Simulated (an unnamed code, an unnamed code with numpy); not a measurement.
## ZnCdS2: gap against pressure, fitted and tested on a withheld row

System: ZnCdS2, 1 Zn, 1 Cd and 2 S in the cell, space group P-4m2. Cell as run: a = 3.928, b = 3.928, c = 5.654 Å, angles 90.0, 90.0, 90.0°, 4 atoms. From the study “ZnCdS2: band edges against volume”.

Method: DFT PBEsol, scalar-relativistic, plane waves, PAW (unnamed code). Settings shared by all rows: cutoff 420 eV, 8×8×6 k-mesh. A parabola through the 4 points from -3.5 to 4.9 GPa with the conduction minimum at Γ gives a gap of 1.38 eV and a slope of 41 meV/GPa at zero pressure. Semilocal functionals usually give gaps that are too small, and light masses that are too light along with them. Spin–orbit coupling is left out, which can shift and split bands of the heavier elements.

The table, with one value held back:

```tsv
pressure (GPa)	gap (eV)
-3.54	1.2134
-1.92	1.2942
2.26	1.4611
4.93	1.5463
9.24	?
16.17	1.7945
```

**Question.** What gap should the row at pressure = 9.24 GPa hold? Fit a suitable law to the other rows.

**Law.** While the same band edges bound the gap, it moves smoothly with the deformation; a parabola in x, the pressure holds the slope and its change. In symbols, E_g = c0 + c1 x + c2 x², with gap in eV.

**Fit.** Least squares on 5 rows gives c0 = 1.37147, c1 = 0.040534 and c2 = -8.9025e-4.

```tsv
pressure (GPa)	computed	fit	computed − fit
-3.54	1.2134	1.21682	-0.00342
-1.92	1.2942	1.29036	0.00384
2.26	1.4611	1.45853	0.00257
4.93	1.5463	1.54967	-0.00337
16.17	1.7945	1.79413	0.00037
```

The slope at x = 0 is 0.0405 eV per GPa.

**Prediction.** At pressure = 9.24 GPa the law predicts 1.67000 eV. The computed value is 1.6600 eV, 0.01000 below the prediction (0.6 % of it). The row lies between fitted rows, so this is an interpolation. The miss is 3.4 times the rms residual of the fit, 0.00298.

Measured cost of this study's runs, whether or not they are used above (unnamed code, PBEsol, ZnCdS2, 4 atoms, cutoff 420 eV), all on 4 threads of Arm Neoverse V2, shared host:

| run | k-mesh | dense mesh | runs | wall time |
| --- | --- | --- | --- | --- |
| SCF | 4×4×4 | – | 1 | 1.5 s |
| cell relaxation | 8×8×6 | – | 8 | 10 to 16 s each |
| SCF, dense-mesh levels and bands, from a saved state | 8×8×6 | 10×10×8 | 2 | 9 to 9.3 s each |
| SCF and states at listed k-points, from a saved state | 8×8×6 | – | 6 | 7 to 10 s each |
| SCF, dense-mesh levels and bands, from a saved state | 8×8×6 | 12×12×8 | 4 | 9 to 9.9 s each |

[Launcher and loader lines and one remark on files are left out of these logs.]

[Logs are printed without paths, hosts, clocks, repeated set-up lines and the standing remarks that a program may print on its own settings, such as how far it seeks lower states.]

[Hosts, paths, dates, database ids (printed as entryN), source tags and the programs' standing remarks are cut or masked in the printed files.]
